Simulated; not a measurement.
**Preparing Al2O3 (R-3c) as a host crystal**

Aim: the runs on the perfect crystal Al2O3 (R-3c) that a defect calculation needs first.

Method: plane-wave PAW DFT, LDA; relaxation of the host's cell and atoms, in the first sound run; inputs show where later runs differ.

Report form: the programs' logs are mostly left out.

**1. The starting structure**

Symmetry: R-3c, No. 167, trigonal system. The conventional cell has a = 4.805 Å, b = 4.805 Å, c = 13.116 Å, α = 90.00°, β = 90.00°, γ = 120.00°. Nearest to Al lie 6 O at 1.87 to 1.99 Å. Nearest to O lie 4 Al at 1.87 to 1.99 Å. Farther neighbours and most contacts between anions are not listed.

**2. Host cell relaxation**

Lattice and positions are set free, within the symmetry that the program keeps.

cell/input.yaml reads:

```yaml
crystal:
  lattice:
    - [2.4025136, 1.3870919, 4.3720844]
    - [-2.4025136, 1.3870919, 4.3720844]
    - [0.0, -2.7741838, 4.3720844]
  atoms:
    - { symbol: Al, position: [0.647904, 0.647904, 0.647904] }
    - { symbol: Al, position: [0.852096, 0.852096, 0.852096] }
    - { symbol: Al, position: [0.147904, 0.147904, 0.147904] }
    - { symbol: Al, position: [0.352096, 0.352096, 0.352096] }
    - { symbol: O, position: [0.4438545, 0.0561455, 0.75] }
    - { symbol: O, position: [0.9438545, 0.25, 0.5561455] }
    - { symbol: O, position: [0.0561455, 0.75, 0.4438545] }
    - { symbol: O, position: [0.75, 0.4438545, 0.0561455] }
    - { symbol: O, position: [0.25, 0.5561455, 0.9438545] }
    - { symbol: O, position: [0.5561455, 0.9438545, 0.25] }
basis:
  ecutwfc: 420
  xc_grid: 2
hamiltonian:
  xc: lda
kpoints:
  mp_grid: { grid: [7, 7, 7] }
scf:
  occupations: { method: fixed }
  max_iter: 100
relax:
  f_tol: 0.005
  max_steps: 60
  cell: {}
output:
  forces: true
  stress: true
checkpoint:
  write: "../cell.run"
  compress: false
  write_wavefunctions: false
  write_every: 100000
```

Launch:

```bash
$ dft run input.yaml --threads 4 --pin off --max-ram 7536MiB --backend cpu --events-out ev --progress --plain --runs-dir out
```

Wall time 3.8 s (4 threads of AMD EPYC 9R45, shared host); peak memory 0.51 GiB.

Step by step:

| step | energy less that of the first step (eV) | largest force component (eV/Å) | pressure (GPa) | volume (Å³) |
| --- | --- | --- | --- | --- |
| 1 | 0.0000 | 0.0828 | -11.51 | 87.42 |
| 2 | -0.1194 | 0.0536 | -6.43 | 85.54 |
| 3 | -0.1803 | 0.0610 | 0.37 | 83.28 |
| 4 | -0.1799 | 0.0322 | 0.00 | 83.39 |
| 5 | -0.1800 | 0.0147 | -0.01 | 83.40 |
| 6 | -0.1800 | 0.0001 | 0.00 | 83.39 |
| 7 | -0.1571 | 0.0008 | -0.50 | 83.39 |
| 8 | -0.1585 | 0.0003 | 0.00 | 83.24 |
| 9* | -0.1573 | 0.0002 | -0.02 | 83.24 |

Relaxation steps marked * repeat the geometry before them on a plane-wave basis chosen anew for their cell, so energy and pressure can jump there. The log counts 2 steps on a newly chosen plane-wave basis, not all of them marked here; energy and pressure can jump at such steps.

Forces are held to the 12 operations that the run works with; a distortion that breaks them can't arise in this run.

| conventional cell, symmetrised | before | after | change |
| --- | --- | --- | --- |
| a (Å) | 4.805 | 4.729 | -1.6 % |
| b (Å) | 4.805 | 4.729 | -1.6 % |
| c (Å) | 13.116 | 12.892 | -1.7 % |
| volume (Å³/atom) | 8.74 | 8.32 | -4.8 % |

Numbers from this step:

```yaml
pressure: -0.01846 GPa
```

The relaxation ends with a largest force component of 1.7e-4 eV/Å and a pressure of -0.02 GPa.

**3. Primitive cell on a dense mesh**

A dense mesh gives the host's converged energy, against which the supercell's sampling is tested.

This step: plane-wave PAW DFT, LDA; single point of the host's primitive cell on a dense mesh.

dense/input.yaml reads:

```yaml
crystal:
  lattice:
    - [2.3646208552, 1.3652144873, 4.2972705852]
    - [-2.3646208552, 1.3652144873, 4.2972705852]
    - [0.0, -2.7304289746, 4.2972705852]
  atoms:
    - { symbol: Al, position: [0.6479746041, 0.6479746041, 0.6479746041] }
    - { symbol: Al, position: [0.8520253959, 0.8520253959, 0.8520253959] }
    - { symbol: Al, position: [0.1479746041, 0.1479746041, 0.1479746041] }
    - { symbol: Al, position: [0.3520253959, 0.3520253959, 0.3520253959] }
    - { symbol: O, position: [0.4441413568, 0.0558586432, 0.75] }
    - { symbol: O, position: [0.9441413568, 0.25, 0.5558586432] }
    - { symbol: O, position: [0.0558586432, 0.75, 0.4441413568] }
    - { symbol: O, position: [0.75, 0.4441413568, 0.0558586432] }
    - { symbol: O, position: [0.25, 0.5558586432, 0.9441413568] }
    - { symbol: O, position: [0.5558586432, 0.9441413568, 0.25] }
basis:
  ecutwfc: 420
  xc_grid: 2
hamiltonian:
  xc: lda
kpoints:
  mp_grid: { grid: [7, 7, 7] }
scf:
  occupations: { method: fermi_dirac, width: 0.01 }
  max_iter: 80
```

It took 0.47 s on 4 threads; peak memory 0.47 GiB.

**4. Self-consistent run**

This step: plane-wave PAW DFT, LDA; single point of the defect-free supercell, a test of its k-points.

System of this step: Al2O3 (R-3c). The cell holds 80 atoms: 32 Al and 48 O. Its edges and angles: a = 10.183 Å, b = 10.183 Å, c = 10.183 Å, α = 55.3°, β = 55.3°, γ = 55.3°.

pristine.sampling/input.yaml reads:

```yaml
crystal:
  lattice:
    - [4.7292417105, 2.7304289746, 8.5945411704]
    - [-4.7292417105, 2.7304289746, 8.5945411704]
    - [0.0, -5.4608579492, 8.5945411704]
  atoms:
    - { symbol: Al, position: [0.323987302, 0.323987302, 0.323987302] }
    - { symbol: Al, position: [0.426012698, 0.426012698, 0.426012698] }
    - { symbol: Al, position: [0.073987302, 0.073987302, 0.073987302] }
    - { symbol: Al, position: [0.176012698, 0.176012698, 0.176012698] }
    - { symbol: O, position: [0.2220706784, 0.0279293216, 0.375] }
    - { symbol: O, position: [0.4720706784, 0.125, 0.2779293216] }
    - { symbol: O, position: [0.0279293216, 0.375, 0.2220706784] }
    - { symbol: O, position: [0.375, 0.2220706784, 0.0279293216] }
[... 68 atom lines left out ...]
    - { symbol: O, position: [0.5279293216, 0.875, 0.7220706784] }
    - { symbol: O, position: [0.875, 0.7220706784, 0.5279293216] }
    - { symbol: O, position: [0.625, 0.7779293216, 0.9720706784] }
    - { symbol: O, position: [0.7779293216, 0.9720706784, 0.625] }
basis:
  ecutwfc: 420
  xc_grid: 2
hamiltonian:
  xc: lda
kpoints:
  mp_grid: { grid: [1, 1, 1] }
scf:
  occupations: { method: fermi_dirac, width: 0.01 }
  max_iter: 80
```

Run time: 1.1 s. Hardware: 4 threads; peak memory 0.84 GiB; 3.7 s of CPU time.

This step gave:

| Item | Value |
| --- | --- |
| energy over dense mesh | 0.005716 eV/atom |

**5. Defect free supercell relaxed from its symmetric sites**

This cell, the one that will hold the defects, is built from the relaxed host. Its coarser k-points can move the atoms a little, so it is relaxed from the symmetric sites, as the reference for the test of stability.

This step: plane-wave PAW DFT, LDA; relaxation of the defect-free supercell from its symmetric sites.

pristine.symmetric/input.yaml, as its differences from pristine.sampling/input.yaml of step 4:

```diff
@@ -96 +96,12 @@
   max_iter: 80
+output:
+  forces: true
+relax:
+  f_tol: 0.01
+  max_steps: 60
+  escape_saddle: false
+checkpoint:
+  write: "../pristine.symmetric.run"
+  compress: false
+  write_wavefunctions: false
+  write_every: 100000
```

It took 3.9 s on 4 threads; peak memory 0.88 GiB; 13 s of CPU time.

Hardly anything moved in the relaxation; the energy changed by under 0.2 meV an atom.

**6. Defect free supercell relaxed from displaced atoms**

This step: plane-wave PAW DFT, LDA; relaxation of the defect-free supercell from random displacements, a test of the host's stability.

pristine.rattled/input.yaml, as its differences from pristine.symmetric/input.yaml of step 5:

```diff
@@ -100,6 +100,6 @@
   f_tol: 0.01
-  max_steps: 60
-  escape_saddle: false
+  max_steps: 120
+  random_displacement: { amplitude: 0.08, seed: 57 }
 checkpoint:
-  write: "../pristine.symmetric.run"
+  write: "../pristine.rattled.run"
   compress: false
```

Run time: 5.7 s. Hardware: 4 threads; peak memory 0.89 GiB; 20 s of CPU time.

Step by step:

| step | energy less that of the first step (eV) | largest force component (eV/Å) |
| --- | --- | --- |
| 1 | 0.0000 | 2.9212 |
| 2 | -2.9504 | 1.7863 |
| 3 | -4.9034 | 0.0267 |
| 4 | -4.9034 | 0.0266 |
| 5 | -4.9040 | 0.0006 |

The relaxation ends 61 meV an atom lower than the displaced start, with a largest force component of 6.3e-4 eV/Å.

**7. Outcome**

```json
{
 "primitive cell vectors, lengths": "5.091, 5.091, 5.091 Å",
 "supercell relaxed in its symmetry less the displaced and relaxed one": "0.000 eV",
 "energy an atom at the zone centre alone less that on the dense mesh": "0.006 eV"
}
```

In words: Step 2: The cell shrank by 4.8 % in volume. Step 6: The energy fell by 4.904 eV from the randomly displaced start; the atoms end within 0.005 Å of the sites as typed, once the mean shift is taken out. The displaced cell ends within 0.01 eV of the symmetric one relaxed in its symmetry, so no lower structure shows in this supercell. All at zero temperature.

[Logs are printed without paths, hosts, clocks, repeated set-up lines and the standing remarks that a program may print on its own settings, such as how far it seeks lower states.]

[Hosts, paths, dates, database ids (printed as entryN), source tags and the programs' standing remarks are cut or masked in the printed files.]

[Runs of the host that timed out are not shown.]

[For some hosts the program warned that the k-mesh of the response run may be too coarse for force constants and the static dielectric constant; such warnings are not always shown.]
